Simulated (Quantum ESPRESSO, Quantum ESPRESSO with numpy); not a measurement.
# Band extrema and thermoelectric coefficients of BAs, part 2 of 2

How do electrons and holes move in BAs? Find the band edges, their curvature and the transport coefficients against doping.

Quantum ESPRESSO 7.5; DFT LDA, scalar-relativistic, plane waves, PseudoDojo norm-conserving pseudopotentials.

So far. Step 3 (Ground state): At this level the gap is 1.14 eV on the k-mesh of the self-consistent run, which can miss the band edges. Step 7 (Effective masses): The refined gap is 1.140 eV, within a few meV of the value on the ground-state mesh. The valence top is threefold here, which spin–orbit coupling would split.

## 8. Boltzmann transport at constant relaxation time

Boltzmann transport with one relaxation time: doping only moves the chemical potential, and τ drops out of the Seebeck and Hall coefficients.

This step: DFT LDA, scalar-relativistic, plane waves, PseudoDojo norm-conserving pseudopotentials (Quantum ESPRESSO with numpy post-processing).

Numbers from this step:

* hole density-of-states mass at 300 K: 0.831 m_e, all valleys
* electron density-of-states mass at 300 K: 1.2 m_e, all valleys; rough where light
* gap used: 1.140 eV

Rigid bands, constant relaxation time; rows that the mesh does not resolve are left out; x, y and z agree. Transport, by row, the first 40 of 48 rows:

```
T (K)  doping (cm^-3, + holes)  mu - E_VBM (eV)  S x (uV/K)  sigma/tau x (1/(Ω m s))  kappa_e/tau x (W/(m K s))  S² sigma/tau x (W/(m K² s))  R_H, B along z (cm³/C)  Lorenz number (1e-8 V²/K²)  conductivity mass (m_e)  minority/majority carriers  mean S with tau ~ 1/DOS (uV/K)
  300                 -1.00e21            1.404       -40.5                  7.47e19                    5.40e14                      1.22e11                -0.00457                        2.41                    0.377                    4.90e-26                           -16.2
  300                 -3.00e20            1.263       -80.9                  2.55e19                    1.68e14                      1.67e11                 -0.0176                         2.2                    0.332                    3.80e-23                           -49.2
  300                 -1.00e20            1.193      -145.5                  8.83e18                    5.30e13                      1.87e11                 -0.0539                           2                    0.319                    1.70e-21                          -107.8
  300                 -3.00e19            1.145        -237                  2.68e18                    1.50e13                      1.51e11                   -0.18                        1.86                    0.315                    3.70e-20                          -196.7
  300                 -1.00e19            1.112      -328.3                  8.96e17                    4.88e12                      9.65e10                  -0.541                        1.81                    0.315                    4.00e-19                          -286.8
  300                 -3.00e18            1.079      -430.8                  2.69e17                    1.45e12                      4.99e10                    -1.8                         1.8                    0.314                    4.70e-18                          -388.9
  300                 -1.00e18             1.05      -525.2                  8.96e16                    4.82e11                      2.47e10                   -5.41                        1.79                    0.314                    4.30e-17                          -483.1
  300                 -1.00e17           0.9905      -723.4                  8.96e15                    4.81e10                       4.69e9                   -54.1                        1.79                    0.314                    4.40e-15                          -681.3
  300                  1.00e17           0.1356       700.4                  1.01e16                    6.17e10                       4.95e9                    55.9                        2.04                    0.279                    4.30e-15                           611.7
  300                  1.00e18           0.0757       502.5                  1.01e17                    6.16e11                      2.55e10                    5.58                        2.03                    0.279                    4.30e-17                           414.1
  300                  3.00e18           0.0465       408.9                  3.04e17                    1.84e12                      5.07e10                    1.85                        2.03                    0.279                    4.60e-18                           321.3
  300                  1.00e19           0.0127       308.9                  1.02e18                    6.09e12                      9.70e10                   0.548                           2                    0.277                    3.70e-19                           224.5
  300                  3.00e19          -0.0223         223                  3.06e18                    1.77e13                      1.52e11                   0.177                        1.93                    0.276                    3.20e-20                           150.7
  300                  1.00e20          -0.0719       135.1                  1.00e19                    5.71e13                      1.84e11                  0.0502                        1.89                     0.28                    1.40e-21                             101
  300                  3.00e20          -0.1506        65.7                  2.85e19                    1.86e14                      1.23e11                  0.0157                        2.18                    0.297                    2.30e-23                            47.3
  300                  1.00e21          -0.3318        30.8                  8.32e19                    5.92e14                      7.91e10                 0.00465                        2.37                    0.339                    6.10e-27                            15.3
  600                 -1.00e21            1.393       -82.1                  7.38e19                    1.02e15                      4.98e11                -0.00445                        2.31                    0.382                    1.30e-13                             -42
  600                 -3.00e20            1.243      -145.1                  2.44e19                    3.01e14                      5.14e11                  -0.017                        2.06                    0.346                    8.10e-12                           -97.9
  600                 -1.00e20            1.156      -225.3                  8.41e18                    9.69e13                      4.27e11                 -0.0523                        1.92                    0.335                    1.30e-10                          -175.9
  600                 -3.00e19            1.083      -323.7                  2.55e18                    2.85e13                      2.67e11                  -0.176                        1.86                    0.331                     1.80e-9                          -273.5
  600                 -1.00e19            1.022      -416.8                  8.54e17                    9.43e12                      1.48e11                  -0.528                        1.84                     0.33                     1.70e-8                          -366.3
  600                 -3.00e18            0.959        -520                  2.56e17                    2.82e12                      6.93e10                   -1.76                        1.84                     0.33                     2.00e-7                          -469.4
  600                 -1.00e18           0.9019      -614.6                  8.55e16                    9.41e11                      3.23e10                   -5.29                        1.83                     0.33                     1.80e-6                          -563.9
  600                 -1.00e17           0.7827      -812.4                  8.55e15                    9.98e10                       5.65e9                   -52.8                        1.94                     0.33                     1.80e-4                          -761.6
  600                  1.00e17           0.3368         790                  9.76e15                    1.05e11                       6.09e9                    50.5                        1.79                    0.289                     1.80e-4                           731.1
  600                  1.00e18           0.2175         592                  9.76e16                    1.00e12                      3.42e10                    5.05                        1.71                    0.289                     1.80e-6                           533.2
  600                  3.00e18           0.1603       497.5                  2.93e17                    3.00e12                      7.24e10                    1.68                        1.71                    0.289                     2.00e-7                           439.3
  600                  1.00e19           0.0966       394.4                  9.74e17                    1.00e13                      1.52e11                   0.503                        1.71                    0.289                     1.70e-8                           337.8
  600                  3.00e19           0.0356       301.4                  2.91e18                    3.01e13                      2.65e11                   0.166                        1.72                     0.29                     1.80e-9                           249.3
  600                  1.00e20          -0.0409       202.7                  9.58e18                    1.02e14                      3.93e11                  0.0488                        1.78                    0.294                    1.20e-10                           161.5
  600                  3.00e20          -0.1374         121                  2.76e19                    3.27e14                      4.03e11                  0.0157                        1.98                    0.307                    6.20e-12                            88.6
  600                  1.00e21          -0.3248        60.6                  8.21e19                    1.12e15                      3.01e11                 0.00466                        2.28                    0.343                    5.00e-14                            33.3
  900                 -1.00e21            1.375      -119.4                  7.28e19                    1.46e15                      1.04e12                 -0.0043                        2.22                    0.387                     2.70e-9                           -70.1
  900                 -3.00e20            1.209      -194.8                  2.34e19                    4.32e14                      8.89e11                 -0.0161                        2.05                    0.361                     7.60e-8                          -139.1
  900                 -1.00e20              1.1      -280.1                  8.00e18                    1.41e14                      6.28e11                 -0.0499                        1.96                    0.352                     9.30e-7                            -223
  900                 -3.00e19           0.9984      -380.4                  2.42e18                    4.21e13                      3.51e11                  -0.168                        1.93                    0.349                     1.20e-5                          -322.9
  900                 -1.00e19           0.9106      -473.9                  8.10e17                    1.42e13                      1.82e11                  -0.505                        1.95                    0.348                     1.10e-4                          -416.2
  900                 -3.00e18           0.8165        -575                  2.44e17                    5.08e12                      8.06e10                   -1.68                        2.31                    0.347                      0.0012                          -516.6
  900                 -1.00e18           0.7317      -650.6                  8.30e16                    4.01e12                      3.51e10                   -4.81                        5.37                    0.343                       0.011                          -586.3
  900                 -1.00e17           0.5914      -294.4                  1.96e16                    1.13e13                       1.70e9                   -7.13                        64.1                        -                         0.4                          -144.6
```

Mean of the diagonal. Seebeck coefficient against p-type doping:

```
p-type doping (cm^-3)  300 K (μV/K)  600 K (μV/K)  900 K (μV/K)
               1.0e17           700           790           358
               1.0e18           502           592           624
               3.0e18           409           498           545
               1.0e19           309           394           443
               3.0e19           223           301           349
               1.0e20           135           203           249
               3.0e20          65.7           121           163
               1.0e21          30.8          60.6          88.4
```

Table of density of states by energy, zero at the valence-band maximum; read off at these points:

energy (eV), density of states (states/eV/cell) and a bar:
```
    -1.40      0.443 ####################
    -1.20      0.417 ###################
    -1.00      0.361 ################
    -0.80      0.252 ###########
    -0.60      0.161 #######
    -0.40      0.154 #######
    -0.20      0.088 ####
     0.00      0.004 
     0.20      0.000 
     0.40      0.000 
     0.60      0.000 
     0.80      0.000 
     1.00      0.000 
     1.20      0.059 ###
     1.40      0.179 ########
     1.60      0.309 ##############
     1.80      0.382 #################
     2.00      0.413 ###################
     2.06      0.517 #######################
     2.20      0.510 #######################
     2.40      0.563 #########################
     2.52      0.664 ##############################
     2.60      0.601 ###########################
```

The hot, lightly doped rows show conduction by both carriers. Its onset is set by the gap, which a semilocal level does not get right.

Settings: bands on 24×24×24 points, 2526 star functions (5 a point), sums on 120×120×120; no shift of the gap.

The thermal density-of-states mass of electrons, 1.2 mₑ, agrees with 1.2 mₑ from the curvature and the valley count.

## 9. Results

```json
{
  "gap": "1.140 eV, indirect",
  "valence-band maximum": "Γ",
  "conduction-band minimum": "Γ–X at 0.80",
  "electron masses (mₑ)": "0.214, 0.214, 1.12",
  "electron valleys": "6",
  "hole masses along [100], from the top branch down (mₑ)": "0.234, 0.234, 0.225",
  "hole masses along [111], from the top branch down (mₑ)": "0.563, 0.563, 0.106",
  "Seebeck coefficient at 300 K, n-type 1e19 cm⁻³ (x, y, z)": "-328, -328, -328 µV/K",
  "Seebeck coefficient at 300 K, p-type 1e19 cm⁻³ (x, y, z)": "309, 309, 309 µV/K"
}
```

In words: BAs has an indirect gap of 1.14 eV at this level, from Γ to Γ–X at 0.80, with conductivity masses of 0.29 mₑ (from the curvature) for electrons and 0.28 mₑ (thermal average) for holes. The conduction valley is strongly anisotropic: its heaviest mass is 5.2 times its lightest. The valence top is 3-fold degenerate, so holes have several branches whose masses depend on direction. Spin–orbit coupling, left out here, would split a branch off, which lowers the hole density of states and the p-type Seebeck coefficient. At 1e20 cm⁻³ and 300 K the power factor over τ is about equal for electrons and holes. At low doping and high temperature, carriers excited across this gap cut the Seebeck coefficient and raise the Lorenz number. Between 1e17 and 1e18 cm⁻³ the Seebeck coefficient of holes falls by 198 µV/K, the (k/e) ln 10 = 198 µV/K a decade of a non-degenerate gas. Semilocal functionals usually give gaps that are too small, and light masses that are too light along with them. Spin–orbit coupling is left out, which can shift and split bands of the heavier elements.

Comparison with the measured values:

| quantity | measured | LDA PseudoDojo norm-conserving, Quantum ESPRESSO |
| --- | --- | --- |
| band gap (least gap) (eV) | 1.82 | 1.14 (-0.68 eV) |

Measured values from arxiv:1911.11281 (2019).

How well it matches: The band gap is off by -0.68 eV: a clear miss. Local and semilocal functionals usually give gaps below the measured ones. An optical gap can lie under the band gap by the exciton's binding. Zero-point and thermal motion shift the measured gap.

Measured cost of this study's runs, whether or not they are used above (Quantum ESPRESSO's pw.x, LDA, BAs, 2 atoms, cutoff 80 Ry), all on 8 MPI ranks of Arm Neoverse V1, shared host:

| run | k-mesh | dense mesh | runs | wall time |
| --- | --- | --- | --- | --- |
| SCF | 6×6×6 | – | 1 | 1.8 s |
| SCF | 10×10×10 | – | 1 | 4.4 s |
| states at fixed density | 24×24×24 | 24×24×24 | 1 | 20 s |
| bands at fixed density | – | – | 3 | 2.1 to 7.4 s each |

Each time is that of one step. Some steps read the files of earlier runs, which need not all be listed here.

[Launcher and loader lines and one remark on files are left out of these logs.]

[Logs are printed without paths, hosts, clocks, repeated set-up lines and the standing remarks that a program may print on its own settings, such as how far it seeks lower states.]

[Hosts, paths, dates, database ids (printed as entryN), source tags and the programs' standing remarks are cut or masked in the printed files.]
